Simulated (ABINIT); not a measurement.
# Quasiparticle gap of AlAs (F-43m) in ABINIT, part 3 of 3

Aim: the G0W0 gap of AlAs (F-43m) on PBE, step by step.

ABINIT 10.8.3; PBE and many-body steps on it, plane waves. Known limits of the many-body steps: not at the basis limit; no spin-orbit coupling; coarse k mesh.

So far. Step 4 (Empty states on the mesh, 4×4×4 mesh, 177 bands): On this mesh the gap is 1.436 eV. Step 5 (Screening, 4×4×4 mesh, 169 bands, screening to 179.6 eV): Local fields lower ε∞ by 11 %. On a Γ-centred mesh this coarse the value itself is usually too large, while a short band sum pulls it down.

### 6. Self-energy, 4×4×4 mesh, 169 bands, screening to 179.6 eV

The self-energy is evaluated for the states that the input lists, and the levels follow from it, in one-shot runs by the linearised quasiparticle equation.

This step: G0W0 on PBE, plane waves, norm-conserving pseudopotentials.

run.abi

```
acell 3*1.0 Angstrom
rprim 
  0.000000000000 2.830400000000 2.830400000000
  2.830400000000 0.000000000000 2.830400000000
  2.830400000000 2.830400000000 -0.000000000000
ntypat 2
znucl 13 33
natom 2
typat 1 2
xred 
  0.000000000000 0.000000000000 0.000000000000
  0.250000000000 0.250000000000 0.250000000000
pp_dirpath "pseudos"
pseudos "Al.upf, As.upf"
ecut 44
ngkpt 4 4 4
nshiftk 1
shiftk 0 0 0
kptopt 1
chksymbreak 0
istwfk *1
occopt 1
irdwfk 1
optdriver 4
nband 169
gwcalctyp 0
ecutsigx 44
symsigma 1
nkptgw 8
kptgw 
  0.0000000000 0.0000000000 0.0000000000
  0.2500000000 0.0000000000 0.0000000000
  0.5000000000 0.0000000000 0.0000000000
  0.2500000000 0.2500000000 0.0000000000
  0.5000000000 0.2500000000 0.0000000000
  -0.2500000000 0.2500000000 0.0000000000
  0.5000000000 0.5000000000 0.0000000000
  -0.2500000000 0.5000000000 0.2500000000
bdgw 
  11 17
  11 17
  11 17
  11 17
  11 17
  11 17
  11 17
  11 17
ecuteps 6.6
irdscr 1
ppmodel 1
indata_prefix "in"
outdata_prefix "out"
tmpdata_prefix "tmp"
```

On the command line:

```console
$ OMP_NUM_THREADS=1 mpirun -n 8 abinit run.abi > log
```

Numbers of over 12 decimals in the logs are rounded to 6 here.

Log:

```text
.Version 10.8.3 of ABINIT. v10.8.2 released Aug 2026.

 Symmetries : space group F-4 3 m (#216); Bravais cF (face-center cubic)
[... echo of the input left out ...]
== DATASET  1 ==================================================================
-   mpi_nproc: 8, omp_nthreads: 1 (-1 if OMP is not activated)

--- !DatasetInfo
iteration_state: {dtset: 1, }
dimensions: {natom: 2, nkpt: 8, mband: 169, nsppol: 1, nspinor: 1, nspden: 1, mpw: 4314, }
cutoff_energies: {ecut:  44.0, pawecutdg:  -1.0, }
electrons: {nelect:   2.60000000E+01, charge:   0.00000000E+00, occopt:   1.00000000E+00, tsmear:   1.00000000E-02, }

 SIGMA: Calculation of the GW corrections

 Based on a program developped by R.W. Godby, V. Olevano, G. Onida, and L. Reining.
 Incorporated in ABINIT by V. Olevano, G.-M. Rignanese, and M. Torrent.
.Using double precision arithmetic ; gwpc =  8

[... cell and pseudopotentials left out ...]
--------------------------------------------------------------------------------

 ==== K-mesh for the wavefunctions ====
 Number of points in the irreducible wedge :     8
[... list of points left out ...]
 Together with 24 symmetry operations and time-reversal symmetry
 yields    64 points in the full Brillouin Zone.

 ==== Q-mesh for screening function ====
 Number of points in the irreducible wedge :     8
[... list of points left out ...]
 Together with 24 symmetry operations and time-reversal symmetry
 yields    64 points in the full Brillouin Zone.

 vcoul_init : cutoff-mode = AUXILIARY_FUNCTION
 q-points for optical limit:   1
     1)      0.000010    0.000020    0.000030
 setmesh: FFT mesh size selected  =    45x   45x   45
          total number of points  =        91125

 Number of electrons calculated from density =   26.0000; Expected =   26.0000
 average of density, n =  0.084958
 r_s =    1.4111
 omega_plasma =   28.1162 [eV]

 === KS Band Gaps ===
  >>>> For spin  1
   Minimum direct gap =   2.0442 [eV], located at k-point      :   0.0000  0.0000  0.0000
   Fundamental gap    =   1.4358 [eV], Top of valence bands at :   0.0000  0.0000  0.0000
                                       Bottom of conduction at :   0.5000  0.5000  0.0000
 SIGMA fundamental parameters:
 PLASMON POLE MODEL  1
 number of plane-waves for SigmaX                 4279
 number of plane-waves for SigmaC and W            259
 number of plane-waves for wavefunctions          4279
 number of bands                                   169
 number of independent spin polarizations            1
 number of spinorial components                      1
 number of k-points in IBZ                           8
 number of q-points in IBZ                           8
 number of symmetry operations                      24
 number of k-points in BZ                           64
 number of q-points in BZ                           64
 number of frequencies for dSigma/dE                 9
 frequency step for dSigma/dE [eV]                0.25
 number of omega for Sigma on real axis              0
 max omega for Sigma on real axis  [eV]           0.00
 zcut for avoiding poles [eV]                     0.10

 EPSILON^-1 parameters (SCR file):
 dimension of the eps^-1 matrix on file            259
 dimension of the eps^-1 matrix used               259
 number of plane-waves for wavefunctions          4279
 number of bands                                   169
 number of q-points in IBZ                           8
 number of frequencies                               2
 number of real frequencies                          1
 number of imag frequencies                          1

 matrix elements of self-energy operator (all in [eV])

 Perturbative Calculation

--- !SelfEnergy_ee
iteration_state: {dtset: 1, }
kpoint     : [   0.000,    0.000,    0.000, ]
spin       : 1
KS_gap     :    2.044
QP_gap     :    2.799
Delta_QP_KS:    0.755
data: !SigmaeeData |
     Band     E0 <VxcDFT>   SigX SigC(E0)      Z dSigC/dE  Sig(E)    E-E0       E
       11   4.434 -13.057 -14.997   1.133   0.786  -0.273 -13.691  -0.634   3.800
       12   4.434 -13.057 -14.997   1.133   0.786  -0.273 -13.691  -0.634   3.800
       13   4.434 -13.057 -14.997   1.133   0.786  -0.273 -13.691  -0.634   3.800
       14   6.478 -11.857  -7.665  -4.040   0.794  -0.260 -11.736   0.121   6.599
       15   8.727  -9.563  -5.073  -4.425   0.787  -0.270  -9.512   0.051   8.778
       16   8.727  -9.563  -5.073  -4.425   0.787  -0.270  -9.512   0.051   8.778
       17   8.727  -9.563  -5.073  -4.425   0.787  -0.270  -9.512   0.051   8.778

--- !SelfEnergy_ee
iteration_state: {dtset: 1, }
kpoint     : [   0.250,    0.000,    0.000, ]
spin       : 1
KS_gap     :    3.093
QP_gap     :    3.836
Delta_QP_KS:    0.742
data: !SigmaeeData |
     Band     E0 <VxcDFT>   SigX SigC(E0)      Z dSigC/dE  Sig(E)    E-E0       E
       11   1.048 -11.473 -14.546   2.009   0.766  -0.305 -12.289  -0.816   0.233
       12   3.955 -12.664 -14.755   1.227   0.783  -0.277 -13.341  -0.677   3.278
       13   3.955 -12.664 -14.755   1.227   0.783  -0.277 -13.341  -0.677   3.278
[...]
--- !SelfEnergy_ee
iteration_state: {dtset: 1, }
kpoint     : [   0.500,    0.000,    0.000, ]
spin       : 1
KS_gap     :    2.966
QP_gap     :    3.730
Delta_QP_KS:    0.764
data: !SigmaeeData |
     Band     E0 <VxcDFT>   SigX SigC(E0)      Z dSigC/dE  Sig(E)    E-E0       E
[...]
--- !SelfEnergy_ee
iteration_state: {dtset: 1, }
kpoint     : [   0.250,    0.250,    0.000, ]
spin       : 1
KS_gap     :    3.929
QP_gap     :    4.633
Delta_QP_KS:    0.704
data: !SigmaeeData |
     Band     E0 <VxcDFT>   SigX SigC(E0)      Z dSigC/dE  Sig(E)    E-E0       E
[...]
--- !SelfEnergy_ee
iteration_state: {dtset: 1, }
kpoint     : [   0.500,    0.250,    0.000, ]
spin       : 1
KS_gap     :    4.178
QP_gap     :    4.929
Delta_QP_KS:    0.751
data: !SigmaeeData |
     Band     E0 <VxcDFT>   SigX SigC(E0)      Z dSigC/dE  Sig(E)    E-E0       E
[...]
--- !SelfEnergy_ee
iteration_state: {dtset: 1, }
kpoint     : [  -0.250,    0.250,    0.000, ]
spin       : 1
KS_gap     :    4.301
QP_gap     :    5.067
Delta_QP_KS:    0.766
data: !SigmaeeData |
     Band     E0 <VxcDFT>   SigX SigC(E0)      Z dSigC/dE  Sig(E)    E-E0       E
[...]
--- !SelfEnergy_ee
iteration_state: {dtset: 1, }
kpoint     : [   0.500,    0.500,    0.000, ]
spin       : 1
KS_gap     :    3.609
QP_gap     :    4.323
Delta_QP_KS:    0.714
data: !SigmaeeData |
     Band     E0 <VxcDFT>   SigX SigC(E0)      Z dSigC/dE  Sig(E)    E-E0       E
[...]
--- !SelfEnergy_ee
iteration_state: {dtset: 1, }
kpoint     : [  -0.250,    0.500,    0.250, ]
spin       : 1
KS_gap     :    7.154
QP_gap     :    8.004
Delta_QP_KS:    0.849
data: !SigmaeeData |
     Band     E0 <VxcDFT>   SigX SigC(E0)      Z dSigC/dE  Sig(E)    E-E0       E
[...]
13   1.611 -10.723 -13.520   1.730   0.773  -0.294 -11.547  -0.824   0.786
       14   8.765  -9.906  -5.666  -4.208   0.794  -0.260  -9.881   0.025   8.790
       15  10.082 -11.296  -6.256  -4.722   0.782  -0.279 -11.047   0.249  10.331
       16  10.139  -9.570  -4.530  -4.991   0.781  -0.281  -9.532   0.038  10.177
       17  10.504  -9.153  -4.517  -4.609   0.787  -0.270  -9.132   0.021  10.525

 New Fermi energy :        1.757954E-01 Ha ,    4.783636E+00 eV

 === QP Band Gaps ===
  >>>> For spin  1
   Minimum direct gap =   2.7992 [eV], located at k-point      :   0.0000  0.0000  0.0000
   Fundamental gap    =   1.9678 [eV], Top of valence bands at :   0.0000  0.0000  0.0000
                                       Bottom of conduction at :   0.5000  0.5000  0.0000

== END DATASET(S) ==============================================================
================================================================================

 -outvars: echo values of variables after computation  --------
           etotal      0.0000000000E+00
            nband         169
             nkpt           8
          spgroup         216
 [... the other variables as echoed above ...]

 Calculation completed.
```

Wall time 84 s (8 MPI ranks of Arm Neoverse V1, shared host); peak memory 1.9 GiB.

Numbers from this step:

```
G0W0 gap on the mesh                         : 1.968 eV
starting gap on the mesh                     : 1.436 eV
k of the valence top                         : 0, 0, 0
k of the conduction bottom                   : 0.5, 0.5, 0
Z at the valence top                         : 0.786
Z at the conduction bottom                   : 0.803
least direct G0W0 gap on the computed points : 2.799 eV
```

The gap on the mesh goes from 1.44 eV to 1.97 eV, a correction of +0.53 eV.

Limits: finite bands, cutoff and mesh; no spin-orbit coupling; coarse k mesh. v1 is the top filled band, c1 the lowest empty one. The levels before and after the correction (eV, zero at the valence-band top of each column):

|  | conduction bottom | valence top |
| --- | --- | --- |
| Kohn-Sham | 1.44 | 0.00 |
| G0W0 | 1.97 | 0.00 |

|  | level | energy (eV) |
| --- | --- | --- |
| Kohn-Sham | Γ v3-v1 | 0.000 |
| Kohn-Sham | Γ c1 | 2.044 |
| Kohn-Sham | Γ c2-c4 | 4.293 |
| Kohn-Sham | (0.5 0.5 0) v3 | -5.426 |
| Kohn-Sham | (0.5 0.5 0) v2-v1 | -2.173 |
| Kohn-Sham | (0.5 0.5 0) c1 | 1.436 |
| Kohn-Sham | (0.5 0.5 0) c2 | 2.301 |
| Kohn-Sham | (0.5 0.5 0) c3-c4 | 10.325 |
| G0W0 | Γ v3-v1 | 0.000 |
| G0W0 | Γ c1 | 2.799 |
| G0W0 | Γ c2-c4 | 4.978 |
| G0W0 | (0.5 0.5 0) v3 | -5.703 |
| G0W0 | (0.5 0.5 0) v2-v1 | -2.356 |
| G0W0 | (0.5 0.5 0) c1 | 1.968 |
| G0W0 | (0.5 0.5 0) c2 | 2.954 |
| G0W0 | (0.5 0.5 0) c3-c4 | 10.998 |

### 7. Where the time went

Times are wall times on 8 MPI ranks of Arm Neoverse V1, shared host, good to a factor of about two.

| step | time | share | memory (GiB) |
| --- | --- | --- | --- |
| ground state | 8.7 s | 4 % | 0.65 |
| bands along the symmetry lines | 12 s | 6 % | 0.58 |
| empty states on the mesh | 59 s | 30 % | 8.3 |
| screening | 32 s | 16 % | 1.9 |
| self-energy | 84 s | 43 % | 1.9 |

### 8. Results

| Quantity | Value |
| --- | --- |
| PBE gap | 1.44 eV, indirect |
| G0W0 gap on the mesh | 1.97 eV |
| GW settings | 4×4×4 mesh, 169 bands, screening to 179.6 eV, Godby-Needs plasmon pole |
| known limits | not at the basis limit; no spin-orbit coupling; coarse k mesh |

What this shows: G0W0 moves the gap on the mesh from 1.44 eV to 1.97 eV (+0.53 eV), with Z of 0.79 and 0.80 at the edges. Local fields lower the RPA ε∞ on this mesh from 15.96 to 14.22; a Γ-centred mesh this coarse tends to raise both, most where the direct gap is narrow, while a short band sum lowers them. Against experiment, by G0W0@PBE: the direct gap of 2.80 eV lies −0.22 eV from the measured 3.018 eV (direct, 300 K, quoted 2023). An exciton line or allowed optical edge lies below the quasiparticle gap by the binding energy; a forbidden edge can push the onset above it. The calculation has static nuclei and no excitons; a measured gap holds zero-point and thermal motion, which mostly lowers it. Bands and cutoff are finite, so the gap is not at the basis limit. The miss can reach some tenths of an eV and take either sign; the mesh is an error of its own. The 4×4×4 mesh is coarse for this cell, which bears on the long-range parts of exchange and screening. The many-body steps are scalar-relativistic: spin-orbit coupling is not in them.

[Paths, hosts, dates, memory and timing lines, banners, echoed tables and standing remarks are left out of the program output.]

[Logs are printed without paths, hosts, clocks, repeated set-up lines and the standing remarks that a program may print on its own settings, such as how far it seeks lower states.]

[Runs of the session that timed out or met a known fault of the program may be left out.]

[Hosts, paths, dates, database ids (printed as entryN), source tags and the programs' standing remarks are cut or masked in the printed files.]

[G0W0 gaps are taken among the corrected bands and points alone; a level outside them can change the order at an edge.]

[Where the unnamed code stands beside ABINIT at settings called matched, ABINIT's density can come from a denser mesh and the files from another edition; pairs whose starting gaps differed by over 0.03 eV were left out, so agreement reads better than it is.]
